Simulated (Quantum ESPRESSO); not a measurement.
Computed results, one entry a study. Some values are withheld and marked by numbers in brackets.

```json
{"subject": "Li2O (Fm-3m): zone-centre phonons", "lattice_ang": [[-2.255, 0.0, 2.255], [0.0, 2.255, 2.255], [-2.255, 2.255, 0.0]], "atoms": [["Li", 0.75, 0.75, 0.75], ["Li", 0.25, 0.25, 0.25], ["O", 0.0, 0.0, 0.0]], "method": "DFT LDA, scalar-relativistic, plane waves, JTH PAW pseudopotentials", "program": "Quantum ESPRESSO 7.5", "settings_of_one_run": "cutoff 60 Ry, 8×8×8 k-mesh, fixed occupations, response threshold 1.00e-18, field response on, q point (0, 0, 0)", "notes": "These are harmonic frequencies at zero temperature: anharmonic shifts and linewidths and thermal expansion are left out.", "results": {"space_group_after_relaxation": "Fm-3m", "volume_per_atom": "7.64 Å³", "gap_on_the_k_mesh": "4.92 eV", "highest_optical_zone_centre_mode_no_lo_to_term": "559.9 cm⁻¹", "lowest_optical_zone_centre_mode": "479.7 cm⁻¹", "highest_mode_moved_by_the_lo_to_term": "[1]", "mean_high_frequency_dielectric_constant": "2.91", "largest_born_charge_in_size_third_of_the_trace": "1.77 e", "mean_static_dielectric_constant": "6.86", "imaginary_optical_modes_at_the_zone_centre_no_q_mesh_in_this_session": "none"}}
```

**Question.** What are the withheld values?

[1] highest mode moved by the LO-TO term (Li2O): 736.1 cm⁻¹. Along the directions run, the highest mode that the macroscopic field moves lies at 736 cm⁻¹.

Wall times in the study that this comes from, which may hold more runs than are used here (LDA, Li2O, 3 atoms), on shared hosts:

| program | run | k-mesh | cutoff | hardware | runs | wall time |
| --- | --- | --- | --- | --- | --- | --- |
| Quantum ESPRESSO's pw.x | SCF | 6×6×6 | 60 Ry | 4 MPI ranks of Arm Neoverse V1 | 1 | 1.9 s |
| Quantum ESPRESSO's pw.x | cell relaxation | 8×8×8 | 72 Ry | 4 MPI ranks of Arm Neoverse V1 | 1 | 19 s |
| Quantum ESPRESSO's pw.x | SCF | 8×8×8 | 60 Ry | 4 MPI ranks of Arm Neoverse V1 | 5 | 3 to 3.2 s each |
| Quantum ESPRESSO's ph.x | phonons by linear response | 8×8×8 | 60 Ry | 4 MPI ranks of Arm Neoverse V1 | 5 | 41 to 45 s each |
| Quantum ESPRESSO's dynmat.x | zone-centre modes, IR and Raman | 8×8×8 | 60 Ry | 1 thread of Arm Neoverse V1 | 2 | 0.46 s each |

Each time is that of one step. Some steps read the files of earlier runs, which need not all be listed here.

[Host names and launcher messages were left out of these logs when they were recorded.]

[Logs are printed without paths, hosts, clocks, repeated set-up lines and the standing remarks that a program may print on its own settings, such as how far it seeks lower states.]

[Hosts, paths, dates, database ids (printed as entryN), source tags and the programs' standing remarks are cut or masked in the printed files.]
